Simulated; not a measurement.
# EuBi2BrO4: parallel and opposed starts, part 2 of 2

Aim: find out whether EuBi2BrO4 carries moments, and which collinear order costs least.

Plane-wave spin-polarised DFT; first run at LDA with U = 3.6 eV on Eu f; each input names its own settings.

So far. Step 2 (Order 1, typed as ferro +): The run ends ferromagnetic, with moments up to 5.96 μB.

In doubt: couplings from runs with rigid moments are approximate, which bears on exchange couplings and what follows from them.

**3. Run 2 (antiferro q=(1/2,1/2,0) +−)**

Level of this step: LDA with U = 3.6 eV on Eu f; plane-wave spin-polarised DFT, collinear, default PAW files, self-consistent single point.

Wavevectors q are in fractions of the reciprocal vectors of the first cell as typed.

Opposed moments come next; the k mesh has the same density, so that energies compare.

This order needs a doubled cell of 16 atoms.

File input.yaml:

```yaml
crystal:
  lattice:
    - [7.8024, 0.0, 0.0]
    - [3.9012, 3.9012, 0.0]
    - [0.0, 0.0, 9.179]
  atoms:
    - { symbol: Eu, position: [0.0, 0.0, 0.0], spin: 7.0 }
    - { symbol: Eu, position: [0.5, 0.0, 0.0], spin: -7.0 }
    - { symbol: Bi, position: [0.0, 0.5, 0.7257] }
    - { symbol: Bi, position: [0.5, 0.5, 0.7257] }
    - { symbol: Bi, position: [0.0, 0.5, 0.2743] }
    - { symbol: Bi, position: [0.5, 0.5, 0.2743] }
    - { symbol: Br, position: [0.0, 0.0, 0.5] }
    - { symbol: Br, position: [0.5, 0.0, 0.5] }
    - { symbol: O, position: [0.25, 0.0, 0.847] }
    - { symbol: O, position: [0.75, 0.0, 0.847] }
    - { symbol: O, position: [0.75, 0.5, 0.847] }
    - { symbol: O, position: [0.25, 0.5, 0.847] }
    - { symbol: O, position: [0.25, 0.0, 0.153] }
    - { symbol: O, position: [0.75, 0.0, 0.153] }
    - { symbol: O, position: [0.75, 0.5, 0.153] }
    - { symbol: O, position: [0.25, 0.5, 0.153] }
magnetization:
  spin_polarized: true
kpoints:
  mp_grid: { grid: [4, 8, 4] }
hamiltonian:
  xc: lda
  hubbard:
    sites: [{ species: Eu, l: f, u_eff: 3.6 }]
    projectors: ortho-atomic
scf:
  occupations: { method: fermi_dirac, width: 0.1 }
  lower_state_search: "off"
checkpoint:
  write: ground.run
  compress: false
  write_wavefunctions: false
  write_every: 100000
```

On the command line:

```sh
dft run input.yaml --threads 4 --pin off --max-ram 8192MiB --backend cpu --events-out ev --progress --plain --runs-dir out
```

Numbers of over 12 decimals in the logs are rounded to 6 here.

What it wrote:

```text
[...]
Crystal: 16 atoms, lattice volume = 279.397 Å³
Basis set: ecut = 420 eV, 5395 PW (Γ)
Bands: 102, of which v1, the nominal top of the filled ones, is band 78 counted from 1 (77 counted from 0)
Symmetry: 16 space group operations
[...]
k-points: 27 of 128
[...]
Starting moments: Σ|m| = 14 μB on 2 of 16 sites
Starting magnetic order: antiferromagnet; a translation exchanges its spin sublattices: spin-degenerate at every k-point
[...]
SCF iter   1: F=—  HF=-75318.322425 eV  |F-HF|=—  |Δ(HF+E_count)|=         —  Δρ=1.31e-1 (↑1.31e-1 ↓1.31e-1)  dr2=2.86e2  dr2_m=7.22e0  M=0.000 μB ∫|m|=7.551 μB  β_m=0.30  ethr=3.10e-3  ⟨swp⟩=8.7  Hψ=13906  notcnv=0  defer=62
[...]
SCF iter  17: F=-75312.925190 eV  HF=-75312.925190 eV  |F-HF|=3.84e-8  |Δ(HF+E_count)|=   9.42e-8  Δρ=1.39e-6 (↑1.39e-6 ↓1.39e-6)  dr2=5.87e-8  dr2_m=2.70e-11  M=0.000 μB ∫|m|=12.479 μB  ethr=6.41e-11  ⟨swp⟩=14.1  Hψ=15083  notcnv=0
SCF 1 converged in 17 iterations: F = -75312.925190 eV  dr2 = 5.87e-8
[...]
SCF converged after 17 iterations
Magnetization: 0.0000 μB (78.0000 up, 78.0000 down)
Absolute magnetization: 12.4869 μB (∫|ρ↑−ρ↓|, with the PAW one-centre terms)
[...]
Per-site moments (μB) at R_I (Å): [(5.962059, 0.991472), (-5.962059, 0.991472), (-4.2657185547115566e-17, 0.926476), (-2.676166723803878e-17, 0.926476), (-1.3165391119757503e-16, 0.926476), (-1.3897485873331488e-17, 0.926476), (0.00496078, 1.423073), (-0.00496078, 1.423073), (1.99423818722684e-16, 0.926476), (-1.9736811773617335e-16, 0.926476), (1.539265885720919e-16, 0.926476), (-9.713865408006126e-17, 0.926476), (-1.5936460874945534e-16, 0.926476), (7.114894653124269e-17, 0.926476), (2.1193712475400218e-16, 0.926476), (2.844784307027454e-17, 0.926476)]
Free energy (F): -75312.925190 eV
[...]
Internal energy: -75312.919988 eV  (E = F + TS)
E sigma→0 (E₀):  -75312.922589 eV
Entropy (-TS):   -0.005202 eV (-0.325 meV/atom)
Fermi energy:    9.327226 eV
[...]
Occupation matrices written to <dir>
```

Elapsed: 25 s, on 4 threads of Arm Neoverse V1, shared host; peak memory 1.8 GiB; 99 s of CPU time.

Site moment by atom:

```csv
atom,site moment (μB)
Eu1,5.96
Eu2,-5.96
Bi3,0.00
Bi4,0.00
Bi5,0.00
Bi6,0.00
Br7,0.00
Br8,0.00
O9,0.00
O10,0.00
O11,0.00
O12,0.00
O13,0.00
O14,0.00
O15,0.00
O16,0.00
```

The run ends antiferromagnetic, with moments up to 5.96 μB, 0.368 meV an atom below the first run in free energy.

**4. Start 3: antiferro q=(0,1/2,0) +−**

A self-consistent run from these starting moments shows which magnetic state they lead to.

The cell is doubled to 16 atoms to hold this order.

This run holds the same structure in another cell (a 7.802 → 3.901 Å, b 5.517 → 7.802 Å, γ 45.0 → 90.0°).

input.yaml, the sections that differ from step 3:

```yaml
crystal:
  lattice:
    - [3.9012, 0.0, 0.0]
    - [0.0, 7.8024, 0.0]
    - [0.0, 0.0, 9.179]
  atoms:
    - { symbol: Eu, position: [0.0, 0.0, 0.0], spin: 7.0 }
    - { symbol: Eu, position: [0.0, 0.5, 0.0], spin: -7.0 }
    - { symbol: Bi, position: [0.5, 0.25, 0.7257] }
    - { symbol: Bi, position: [0.5, 0.75, 0.7257] }
    - { symbol: Bi, position: [0.5, 0.25, 0.2743] }
    - { symbol: Bi, position: [0.5, 0.75, 0.2743] }
    - { symbol: Br, position: [0.0, 0.0, 0.5] }
    - { symbol: Br, position: [0.0, 0.5, 0.5] }
    - { symbol: O, position: [0.5, 0.0, 0.847] }
    - { symbol: O, position: [0.5, 0.5, 0.847] }
    - { symbol: O, position: [0.0, 0.25, 0.847] }
    - { symbol: O, position: [0.0, 0.75, 0.847] }
    - { symbol: O, position: [0.5, 0.0, 0.153] }
    - { symbol: O, position: [0.5, 0.5, 0.153] }
    - { symbol: O, position: [0.0, 0.25, 0.153] }
    - { symbol: O, position: [0.0, 0.75, 0.153] }
kpoints:
  mp_grid: { grid: [8, 4, 4] }
# magnetization, hamiltonian, scf, checkpoint: as in step 3
```

What it wrote:

```text
[...]
Crystal: 16 atoms, lattice volume = 279.397 Å³
Basis set: ecut = 420 eV, 5441 PW (Γ)
Bands: 102, of which v1, the nominal top of the filled ones, is band 78 counted from 1 (77 counted from 0)
Symmetry: 8 space group operations
[...]
k-points: 45 of 128
[...]
Starting moments: Σ|m| = 14 μB on 2 of 16 sites
[...]
Free energy (F): -75312.925634 eV
[...]
Internal energy: -75312.920640 eV  (E = F + TS)
E sigma→0 (E₀):  -75312.923137 eV
Entropy (-TS):   -0.004994 eV (-0.312 meV/atom)
Fermi energy:    9.336642 eV
[...]
Occupation matrices written to <dir>
[key lines of the parts left out:]
SCF converged after 19 iterations
Magnetization: 0.0000 μB (78.0000 up, 78.0000 down)
```

Wall time 47 s (4 threads); peak memory 2.3 GiB.

Site moment by atom:

```csv
atom,site moment (μB)
Eu1,5.96
Eu2,-5.96
Bi3,0.00
Bi4,0.00
Bi5,0.00
Bi6,0.00
Br7,0.00
Br8,0.00
O9,-0.03
O10,0.03
O11,0.00
O12,0.00
O13,-0.03
O14,0.03
O15,0.00
O16,0.00
```

The run ends antiferromagnetic, with moments up to 5.96 μB, 0.396 meV an atom below the first run in free energy.

**5. Ranking**

Lowest of the starts tried; no proof of the ground state. Ranking, by row:

```csv
typed order,final state,order kept,energy over the lowest (meV an atom),energy (meV a magnetic atom),largest moment (μB),net moment (μB a cell),atoms
"antiferro q=(0,1/2,0) +-",antiferromagnetic,yes,0,0,5.963,0,16
"antiferro q=(1/2,1/2,0) +-",antiferromagnetic,yes,0.028,0.222,5.962,0,16
ferro +,ferromagnetic,yes,0.396,3.169,5.96,6.001,8
```

**6. Check by the couplings**

Couplings from a run on the lowest state (rigid moments), the nearest shells, then any above a tenth of the largest J:

```csv
pair,distance (Å),mean J (meV),range within the shell (meV)
Eu–Eu,3.90,-0.494,0
Eu–Eu,5.52,-0.243,0
Eu–Eu,7.80,5.6e-4,0
Eu–Eu,8.72,-0.00199,0
Eu–Eu,9.18,-3.7e-4,0
Eu–Eu,9.97,5.0e-5,0
Eu–Eu,10.71,-8.2e-4,0
```

With E = −Σ J e·e over ordered pairs, summed pair by pair out to 11.03 Å, the orders cost (meV a magnetic atom):

```csv
typed order,self-consistent,from the couplings
"antiferro q=(0,1/2,0) +-",0.0,0.0
"antiferro q=(1/2,1/2,0) +-",0.2,0.0
ferro +,3.2,4.0
```

**7. Outcome**

```yaml
lowest_state_found: antiferromagnetic (typed antiferro q=(0,1/2,0) +−)
largest_site_moment_in_that_state: 5.96 μB
net_moment_a_cell_in_that_state: 0 μB
next_state: antiferromagnetic, 0.222 meV a magnetic atom higher
```

Of the runs that finished, the antiferromagnetic state from the start «antiferro q=(0,1/2,0) +−» lies lowest, with moments up to 5.96 μB, 0.22 meV a magnetic atom below the next, another antiferromagnetic state. The two lowest states lie so close that the mesh, the functional or spin–orbit coupling could swap them. The moments on Eu change by no more than 1 % between the orders, so they keep their size. A coupling run on the lowest state with moments reads a negative rotation (-0.14 meV a cell at q = (-0.50, 0.00, -0.50) of its cell, a point of a coarse mesh), so another order, collinear or not, may lie lower; for orders in the ranking the self-consistent energies outweigh this reading. The couplings rank the orders otherwise than the self-consistent runs; why was not tested. These are free energies at a smearing of 0.1 eV; extrapolated to zero width the step to the next state is 0.274 meV a magnetic atom.

**Limits.** Only 3 distinct end states were reached, which is no proof of the ground state: further patterns and wavevectors are not in the ranking. The cell is a database entry; whether it is the phase that this substance takes at low temperature was not checked, so the results belong to this structure alone. The program's own search for lower states was off in the run that this rests on. Open f shells have many stationary orbital fillings and no spin–orbit coupling acts here, so the state need not be the lowest and spin-only moments miss the orbital part.

[Logs and program files are shortened in this print: banners, set-up blocks, solver, clock and traceback lines can be left out without a mark of their own.]

[Logs are printed without paths, hosts, clocks, repeated set-up lines and the standing remarks that a program may print on its own settings, such as how far it seeks lower states.]

[Hosts, paths, dates, database ids (printed as entryN), source tags and the programs' standing remarks are cut or masked in the printed files.]

[Where a cell is said to come from a database of computed structures, the database is the Materials Project.]
